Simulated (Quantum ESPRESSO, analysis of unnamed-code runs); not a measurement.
# Vibrations at H_i in SiC (P6_3mc) from displaced atoms (Quantum ESPRESSO)

Aim: the highest vibrational modes at H_i in SiC (P6_3mc), charge +1, from forces under small displacements. Model: a cell of 108 host atoms with 1 H put in.

Main program and level: Quantum ESPRESSO 7.5; Quantum ESPRESSO plane-wave DFT, PBE, GBRV 1.5 PBE potentials; relaxation and finite-displacement force constants of a defect supercell.

## 1. Starting point

The cell holds 109 atoms: 54 Si, 54 C and 1 H. Cell: a = 9.282 Å, b = 9.282 Å, c = 15.181 Å, α = 90.0°, β = 90.0°, γ = 120.0°. It derives from SiC. Nearest the centre at fractional (0.491, 0.509, 0.566): H109 at 0.01 Å, C59 at 1.09 Å, Si51 at 1.84 Å, Si53 at 1.85 Å, Si101 at 1.87 Å, C23 at 2.27 Å, C57 at 2.27 Å, C71 at 2.30 Å. The cell carries charge +1.

The host's cell was relaxed beforehand at this level; the supercell's shortest repeat is 9.3 Å, and it is sampled at the zone centre.

## 2. Relaxation

Harmonic modes want a structure without forces; the start is slightly displaced and has no symmetry.

Contents of pw.in:

```
&CONTROL
  calculation = 'relax'
  prefix = 'pwscf'
  outdir = './tmp'
  pseudo_dir = './pseudo'
  tprnfor = .true.
  disk_io = 'low'
  nstep = 90
  forc_conv_thr = 0.00047
  etot_conv_thr = 0.0001
/
&SYSTEM
  ibrav = 0
  nat = 109
  ntyp = 3
  ecutwfc = 45
  ecutrho = 360
  nbnd = 224
  occupations = 'smearing'
  smearing = 'fd'
  degauss = 0.00073499
  tot_charge = 1
  nosym = .true.
/
&ELECTRONS
  conv_thr = 1d-07
  electron_maxstep = 100
  mixing_beta = 0.5
/
&IONS
  ion_dynamics = 'bfgs'
/
ATOMIC_SPECIES
Si    28.0850 si_pbe_v1.uspp.F.UPF
C     12.0110 c_pbe_v1.2.uspp.F.UPF
H      1.0080 h_pbe_v1.4.uspp.F.UPF
CELL_PARAMETERS angstrom
   9.2819157601    0.0000000000    0.0000000000
  -4.6409578800    8.0383750116    0.0000000000
   0.0000000000    0.0000000000   15.1809864258
ATOMIC_POSITIONS angstrom
Si     0.0000184368    1.7907867501   12.6415335571
Si     1.5336270979    0.8863327084    5.0402777137
Si     1.5478881295    0.9132559988   10.1107927930
[... 5 atom lines left out ...]
C      0.0023512508    1.7835016029   10.7103417712
[... 1 atom line left out ...]
C      1.5240339390    0.8859864710    8.2060326806
[... 2 atom lines left out ...]
Si    -0.0016755138    3.5742680695    5.0561091387
Si    -0.0183758219    3.5737532108   10.1385582421
[... 1 atom line left out ...]
Si    -1.5566080159    2.7094645854    7.5977536125
[... 5 atom lines left out ...]
C      0.0134814736    3.5897894375    8.2008575499
[... 5 atom lines left out ...]
Si    -3.0969311834    5.3422056673    7.5861468948
[... 11 atom lines left out ...]
Si     3.0953115173   -0.0088654253    7.5845405695
[... 3 atom lines left out ...]
C      3.0959361727    1.7632530430   10.7668303981
[... 1 atom line left out ...]
C      4.6385598910    0.8785254853    8.2371892682
[... 1 atom line left out ...]
Si     1.5375948480    4.4465980270   12.6645016647
Si     3.0916606219    3.5870999316    5.0553522810
Si     3.0835558826    3.5677108284   10.1097724250
[... 1 atom line left out ...]
Si     1.5263073398    2.6673556483    7.6111305801
[... 2 atom lines left out ...]
C      1.5375051717    2.6530430451    5.6943261348
C      1.5466342858    4.4668355319   10.7368084948
[... 1 atom line left out ...]
C      3.0773480236    3.5543695659    8.2407434446
[... 2 atom lines left out ...]
Si     1.5424579614    6.2497977898    5.0554857354
Si     1.5646336003    6.2622771092   10.1239148948
[... 1 atom line left out ...]
Si     0.0144967070    5.3568060484    7.5944479745
[... 2 atom lines left out ...]
C      0.0129258462    5.3663256556    5.6964065209
[... 2 atom lines left out ...]
C      1.5467998947    6.2646653567    8.1960535065
[... 5 atom lines left out ...]
Si     6.1729581946   -0.0132996280    7.5892508356
[... 9 atom lines left out ...]
Si     6.1886638441    3.5718091805   10.1187518947
[... 1 atom line left out ...]
Si     4.6253148547    2.6871249687    7.5760560107
[... 2 atom lines left out ...]
C      4.6628639816    2.6725045808    5.6948780517
C      4.6466380056    4.4265605123   10.7518491371
[... 1 atom line left out ...]
C      6.1839036498    3.5699372259    8.2385318800
[... 3 atom lines left out ...]
Si     4.6509913722    6.2537216734   10.1214082249
[... 1 atom line left out ...]
Si     3.1166493627    5.3672519929    7.5854428150
[... 2 atom lines left out ...]
C      3.0773361189    5.3579137510    5.6964071047
C      3.0880838459    7.1418136027   10.7447776516
[... 1 atom line left out ...]
C      4.6281419627    6.2653382200    8.2091514866
[... 1 atom line left out ...]
H      2.1822092602    4.0966792249    8.5910264118
K_POINTS gamma
```

Run with:

```
> OMP_NUM_THREADS=1 mpirun -n 4 pw.x -in pw.in > pw.out
```

Log:

```text
[shortened: banners, details of potentials and solvers, and blank lines are left out]
     gamma-point specific algorithms are used
     one sub-group per band group will be used
     scalapack distributed-memory algorithm (size of sub-group:  2*  2 procs)
     bravais-lattice index     =            0
     lattice parameter (alat)  =      17.5403  a.u.
     unit-cell volume          =    7643.6797 (a.u.)^3
     number of atoms/cell      =          109
     number of atomic types    =            3
     number of electrons       =       432.00
     number of Kohn-Sham states=          224
     kinetic-energy cutoff     =      45.0000  Ry
     charge density cutoff     =     360.0000  Ry
     scf convergence threshold =      1.0E-07
     mixing beta               =       0.5000
     number of iterations used =            8  plain     mixing
     energy convergence thresh.=      1.0E-04
     force convergence thresh. =      4.7E-04
     Exchange-correlation=  SLA  PW   PBX  PBC
                           (   1   4   3   4   0   0   0)
     nstep                     =           90
     crystal axes: (cart. coord. in units of alat)
               a(1) = (   1.000000   0.000000   0.000000 )
               a(2) = (  -0.500000   0.866025   0.000000 )
               a(3) = (   0.000000   0.000000   1.635545 )
     PseudoPot. # 1 for Si read from file:
     si_pbe_v1.uspp.F.UPF
     Pseudo is Ultrasoft + core correction, Zval =  4.0
[...]
PseudoPot. # 2 for C  read from file:
     c_pbe_v1.2.uspp.F.UPF
     Pseudo is Ultrasoft + core correction, Zval =  4.0
     PseudoPot. # 3 for H  read from file:
     h_pbe_v1.4.uspp.F.UPF
     Pseudo is Ultrasoft, Zval =  1.0
     atomic species   valence    mass     pseudopotential
     Si                4.00    28.08500     Si( 1.00)
     C                 4.00    12.01100     C ( 1.00)
     H                 1.00     1.00800     H ( 1.00)
     No symmetry found
     site n.     atom                  positions (alat units)
         1        Si     tau(   1) = (   0.0000020   0.1929329   1.3619531  )
         2        Si     tau(   2) = (   0.1652274   0.0954903   0.5430213  )
         3        Si     tau(   3) = (   0.1667639   0.0983909   1.0893002  )
         4        Si     tau(   4) = (  -0.0010027   0.1932417   0.2729001  )
[...]
number of k points=     1  Fermi-Dirac smearing, width (Ry)=  0.0007
                       cart. coord. in units 2pi/alat
        k(    1) = (   0.0000000   0.0000000   0.0000000), wk =   2.0000000
     Dense  grid:   440658 G-vectors     FFT dimensions: ( 108, 108, 180)
     Smooth grid:   155936 G-vectors     FFT dimensions: (  75,  75, 125)
     starting charge     432.9616, renormalised to     432.0000
     Self-consistent Calculation
     iteration #  1     ecut=    45.00 Ry     beta= 0.50
     total energy              =   -1135.18866919 Ry
     estimated scf accuracy    <      24.64727036 Ry
     iteration #  2     ecut=    45.00 Ry     beta= 0.50
     total energy              =   -1140.89783234 Ry
     estimated scf accuracy    <       1.02941922 Ry
     iteration #  3     ecut=    45.00 Ry     beta= 0.50
     total energy              =   -1140.94001228 Ry
     estimated scf accuracy    <       0.34980428 Ry
[...]
estimated scf accuracy    <       0.00005278 Ry
     iteration # 10     ecut=    45.00 Ry     beta= 0.50
     total energy              =   -1141.00600726 Ry
     estimated scf accuracy    <       0.00000218 Ry
[... 174 further cycles ...]
     iteration #  6     ecut=    45.00 Ry     beta= 0.50
     total energy              =   -1141.11207618 Ry
     estimated scf accuracy    <          4.7E-09 Ry
     iteration #  7     ecut=    45.00 Ry     beta= 0.50
     End of self-consistent calculation
          k = 0.0000 0.0000 0.0000 ( 19510 PWs)   bands (ev):
    -6.1289  -5.5541  -5.3969  -4.8573  -4.1492  -4.1477  -4.1006  -4.0994
    -4.0684  -3.9800  -3.8985  -3.7698  -3.6510  -3.6416  -3.6413  -3.6077
    -3.6063  -3.5920  -3.5904  -3.5860  -3.5579  -3.5524  -3.5342  -2.7105
    -2.3910  -2.3178  -2.3135  -2.2989  -2.2650  -2.2636  -2.2391  -2.2315
[...]
the Fermi energy is    10.0942 ev
!    total energy              =   -1141.11207618 Ry
     estimated scf accuracy    <          5.7E-10 Ry
     smearing contrib. (-TS)   =       0.00000000 Ry
     internal energy E=F+TS    =   -1141.11207618 Ry
     The total energy is F=E-TS. E is the sum of the following terms:
     one-electron contribution =     293.45945444 Ry
     hartree contribution      =     129.50769886 Ry
     xc contribution           =    -438.13217679 Ry
     ewald contribution        =   -1125.94705270 Ry
     convergence has been achieved in   7 iterations
     Forces acting on atoms (cartesian axes, Ry/au):
     atom    1 type  1   force =    -0.00005567   -0.00006672    0.00002716
     atom    2 type  1   force =    -0.00014284   -0.00040503   -0.00011420
     atom    3 type  1   force =     0.00007401   -0.00005559   -0.00001600
     atom    4 type  1   force =    -0.00003817   -0.00003452    0.00014278
[...]
Total force =     0.002910     Total SCF correction =     0.000063
     Energy error            =      1.6E-05 Ry
     Gradient error          =      7.6E-04 Ry/Bohr
     number of scf cycles    =  22
     number of bfgs steps    =  21
     energy             old  =   -1141.1120603434 Ry
     energy             new  =   -1141.1120761801 Ry
     CASE: energy            _new < energy            _old
     new trust radius        =       0.0094072530 bohr
     new conv_thr            =       0.0000000010 Ry
ATOMIC_POSITIONS (angstrom)
Si               0.0009067668        1.7804460366       12.6517178594
Si               1.5364168801        0.8855570132        5.0329506315
Si               1.5394517874        0.8846952783       10.1175625447
Si              -0.0072614458        1.7853117166        2.5220413231
[...]
Self-consistent Calculation
     iteration #  1     ecut=    45.00 Ry     beta= 0.50
     total energy              =   -1141.11208278 Ry
     estimated scf accuracy    <       0.00001392 Ry
     iteration #  2     ecut=    45.00 Ry     beta= 0.50
     total energy              =   -1141.11208447 Ry
     estimated scf accuracy    <       0.00000451 Ry
     iteration #  3     ecut=    45.00 Ry     beta= 0.50
     total energy              =   -1141.11208532 Ry
     estimated scf accuracy    <       0.00000188 Ry
[...]
estimated scf accuracy    <       0.00000002 Ry
     iteration #  6     ecut=    45.00 Ry     beta= 0.50
     total energy              =   -1141.11208569 Ry
     estimated scf accuracy    <          3.8E-09 Ry
     iteration #  7     ecut=    45.00 Ry     beta= 0.50
     total energy              =   -1141.11208569 Ry
     estimated scf accuracy    <          1.1E-09 Ry
     iteration #  8     ecut=    45.00 Ry     beta= 0.50
     End of self-consistent calculation
          k = 0.0000 0.0000 0.0000 ( 19510 PWs)   bands (ev):
    -6.1270  -5.5535  -5.3974  -4.8549  -4.1485  -4.1471  -4.1003  -4.0993
    -4.0685  -3.9801  -3.8987  -3.7705  -3.6510  -3.6422  -3.6411  -3.6076
    -3.6060  -3.5919  -3.5906  -3.5862  -3.5583  -3.5530  -3.5345  -2.7094
    -2.3913  -2.3184  -2.3134  -2.2993  -2.2650  -2.2636  -2.2389  -2.2316
[...]
the Fermi energy is    10.0943 ev
!    total energy              =   -1141.11208569 Ry
     estimated scf accuracy    <          1.9E-10 Ry
     smearing contrib. (-TS)   =       0.00000000 Ry
     internal energy E=F+TS    =   -1141.11208569 Ry
     The total energy is F=E-TS. E is the sum of the following terms:
     one-electron contribution =     293.46275945 Ry
     hartree contribution      =     129.50613170 Ry
     xc contribution           =    -438.13222356 Ry
     ewald contribution        =   -1125.94875328 Ry
     convergence has been achieved in   8 iterations
     Forces acting on atoms (cartesian axes, Ry/au):
     atom    1 type  1   force =    -0.00010711   -0.00010923   -0.00004572
     atom    2 type  1   force =     0.00001597   -0.00036357   -0.00000539
     atom    3 type  1   force =     0.00017449    0.00011123   -0.00010030
     atom    4 type  1   force =    -0.00003913   -0.00008687    0.00005302
[...]
Total force =     0.002283     Total SCF correction =     0.000038
     Energy error            =      9.5E-06 Ry
     Gradient error          =      3.6E-04 Ry/Bohr
     bfgs converged in  23 scf cycles and  22 bfgs steps
     (criteria: energy <  1.0E-04 Ry, force <  4.7E-04 Ry/Bohr)
     End of BFGS Geometry Optimization
     Final energy             =   -1141.1120856912 Ry
Begin final coordinates
ATOMIC_POSITIONS (angstrom)
Si               0.0009067668        1.7804460366       12.6517178594
Si               1.5364168801        0.8855570132        5.0329506315
Si               1.5394517874        0.8846952783       10.1175625447
Si              -0.0072614458        1.7853117166        2.5220413231
[...]
End final coordinates
   JOB DONE.
```

It took 28 min on 4 MPI ranks of Arm Neoverse V1, shared host; peak memory 3.1 GiB.

The steps of the relaxation (22 of 23):

```
step  energy less that of the first step (eV)
   0                                   0.0000
   1                                  -1.1667
   2                                  -1.3272
   3                                  -1.3665
   4                                  -1.3879
   5                                  -1.3997
   6                                  -1.4080
   7                                  -1.4130
   8                                  -1.4161
   9                                  -1.4185
  10                                  -1.4211
  12                                  -1.4280
  13                                  -1.4316
  14                                  -1.4351
  15                                  -1.4380
  16                                  -1.4400
  17                                  -1.4412
  18                                  -1.4420
  19                                  -1.4425
  20                                  -1.4429
  21                                  -1.4431
  22                                  -1.4432
```

The atoms that moved most (Å):

```
 atom      dx      dy      dz  length
 H109   0.062  -0.025   0.261   0.269
 Si51   0.063  -0.030   0.176   0.190
 Si53  -0.044  -0.038  -0.092   0.109
Si101  -0.014   0.068  -0.068   0.097
  C59  -0.056   0.056  -0.047   0.092
  C92  -0.051   0.020   0.009   0.055
  C84   0.028   0.047   0.005   0.055
  C56  -0.009   0.022  -0.047   0.053
```

From the first step to the last the energy fell by 1.443 eV, and the largest move was 0.27 Å (H109).

## 3. Displaced atoms

Forces at +u and −u give one row of force constants by a central difference; the threshold is tighter, since small differences of forces are read.

6 atoms, the light atom and those nearest to it (Si51, Si53, C57, C59, Si101 and H109) are moved by ±0.015 Å along x, y and z, one at a time: 36 runs. The first:

Contents of pw.in:

```
&CONTROL
  calculation = 'scf'
  prefix = 'pwscf'
  outdir = './tmp'
  pseudo_dir = './pseudo'
  tprnfor = .true.
  disk_io = 'low'
/
&SYSTEM
  ibrav = 0
  nat = 109
  ntyp = 3
  ecutwfc = 45
  ecutrho = 360
  nbnd = 224
  occupations = 'smearing'
  smearing = 'fd'
  degauss = 0.00073499
  tot_charge = 1
  nosym = .true.
/
&ELECTRONS
  conv_thr = 2d-09
  electron_maxstep = 100
  mixing_beta = 0.5
  startingpot = 'file'
  startingwfc = 'file'
/
ATOMIC_SPECIES
Si    28.0850 si_pbe_v1.uspp.F.UPF
C     12.0110 c_pbe_v1.2.uspp.F.UPF
H      1.0080 h_pbe_v1.4.uspp.F.UPF
CELL_PARAMETERS angstrom
   9.2819157601    0.0000000000    0.0000000000
  -4.6409578800    8.0383750116    0.0000000000
   0.0000000000    0.0000000000   15.1809864258
ATOMIC_POSITIONS angstrom
Si     0.0009067667    1.7804460366   12.6517178594
Si     1.5364168801    0.8855570132    5.0329506315
[... 48 atom lines left out ...]
Si     3.1616187133    3.5375344111   10.2862005724
[... 1 atom line left out ...]
Si     1.4824237990    2.6291828679    7.5194532694
[... 3 atom lines left out ...]
C      1.5654129334    4.4517761007   10.7469312580
[... 1 atom line left out ...]
C      3.0209882540    3.6104143802    8.1938996045
[... 41 atom lines left out ...]
Si     3.1025010970    5.4352822661    7.5178286889
[... 7 atom lines left out ...]
H      2.2441002005    4.0715539028    8.8516764289
K_POINTS gamma
```

Log:

```text
[shortened: banners, details of potentials and solvers, and blank lines are left out]
[banner, memory and clock lines left out]
     gamma-point specific algorithms are used
     one sub-group per band group will be used
     bravais-lattice index     =            0
     lattice parameter (alat)  =      17.5403  a.u.
     unit-cell volume          =    7643.6797 (a.u.)^3
     number of atoms/cell      =          109
     number of atomic types    =            3
     number of electrons       =       432.00
     number of Kohn-Sham states=          224
     kinetic-energy cutoff     =      45.0000  Ry
     charge density cutoff     =     360.0000  Ry
     scf convergence threshold =      2.0E-09
     mixing beta               =       0.5000
     number of iterations used =            8  plain     mixing
     Exchange-correlation=  SLA  PW   PBX  PBC
                           (   1   4   3   4   0   0   0)
     crystal axes: (cart. coord. in units of alat)
[...]
The initial density is read from file :
     ./tmp/pwscf.save/charge-density
     Self-consistent Calculation
     iteration #  1     ecut=    45.00 Ry     beta= 0.50
     total energy              =   -1141.11079539 Ry
     estimated scf accuracy    <       0.00280591 Ry
     iteration #  2     ecut=    45.00 Ry     beta= 0.50
[...]
total energy              =   -1141.11185010 Ry
     estimated scf accuracy    <          2.4E-09 Ry
     iteration # 10     ecut=    45.00 Ry     beta= 0.50
[...]
k = 0.0000 0.0000 0.0000 ( 19510 PWs)   bands (ev):
    -6.1225  -5.5506  -5.3974  -4.8464  -4.1536  -4.1478  -4.1012  -4.0993
[...]
the Fermi energy is    10.0955 ev
!    total energy              =   -1141.11185010 Ry
     estimated scf accuracy    <          2.8E-10 Ry
[...]
convergence has been achieved in  10 iterations
     Forces acting on atoms (cartesian axes, Ry/au):
     atom    1 type  1   force =     0.00002850   -0.00001852   -0.00014420
[...]
Total force =     0.019145     Total SCF correction =     0.000042
```

The job ended after 81 s (4 MPI ranks; peak memory 2.6 GiB).

Force on H109 when it is itself moved (eV/Å):

```
move       Fx       Fy       Fz
  −x   0.2241  -0.1250  -0.1294
  +x  -0.2135   0.1176   0.1275
  −y  -0.1134   0.0766   0.0705
  +y   0.1289  -0.0956  -0.0817
  −z  -0.1250   0.0714   0.1509
  +z   0.1317  -0.0808  -0.1625
```

The 36 runs took 46 min together.

## 4. The modes

The force constants among the moved atoms are symmetrised, corrected on the diagonal by the sum over all atoms, weighted by the masses and diagonalised.

Frequencies (cm⁻¹): 263, 273, 389, 402, 417, 471, 485, 503, 516, 566, 603, 625, 695, 721, 729, 778, 1090, 2744.

The highest, neighbours within 1.3 cm⁻¹ together:

```
mode (cm⁻¹)  modes   mostly on  share
       2744      1        H109   0.92
       1090      1        H109   0.90
        778      1         C57   0.86
        729      1         C57   0.80
        721      1   2 C atoms   0.52
        695      1         C57   0.83
        625      1         C59   0.69
        603      1  3 Si atoms   0.54
```

With one mass changed (modes that lie mostly on that atom and can be followed):

```
atom  new mass (u)  mode (cm⁻¹)  with the new mass (cm⁻¹)  old over new
H109         2.014         2744                      2018         1.360
H109         2.014         1090                       823         1.324
```

## 5. Results

| Property | Result |
| --- | --- |
| atoms displaced | 6 |
| highest modes | 2744, 1090, 778, 729 cm⁻¹ |
| highest mode lies on | H109, share 0.92 |

What this shows: The highest mode lies at 2744 cm⁻¹, with a share of 0.92 on H109. In the relaxed cell the nearest neighbours of H109 are C59 at 1.12 Å, Si51 at 1.78 Å and C57 at 2.05 Å. A mass of 2.01 u on H109 moves the 2744 cm⁻¹ mode to 2018 cm⁻¹, a ratio of 1.360 against 1.414 for the atom alone on a fixed wall. The host's spectrum isn't part of this session; modes inside it are discrete here only because the other atoms are held. The runs told in this session's steps took 74 min of wall time together, on 4 MPI ranks. Limits: harmonic modes at zero temperature, one cell at the zone centre, and PBE's own bond lengths, which move frequencies by a few per cent; hydrogen in a bridge or a short hydrogen bond is strongly anharmonic, and modes on the outer displaced atoms depend on the cut.

[Logs are printed without paths, hosts, clocks, repeated set-up lines and the standing remarks that a program may print on its own settings, such as how far it seeks lower states.]

[Hosts, paths, dates, database ids (printed as entryN), source tags and the programs' standing remarks are cut or masked in the printed files.]
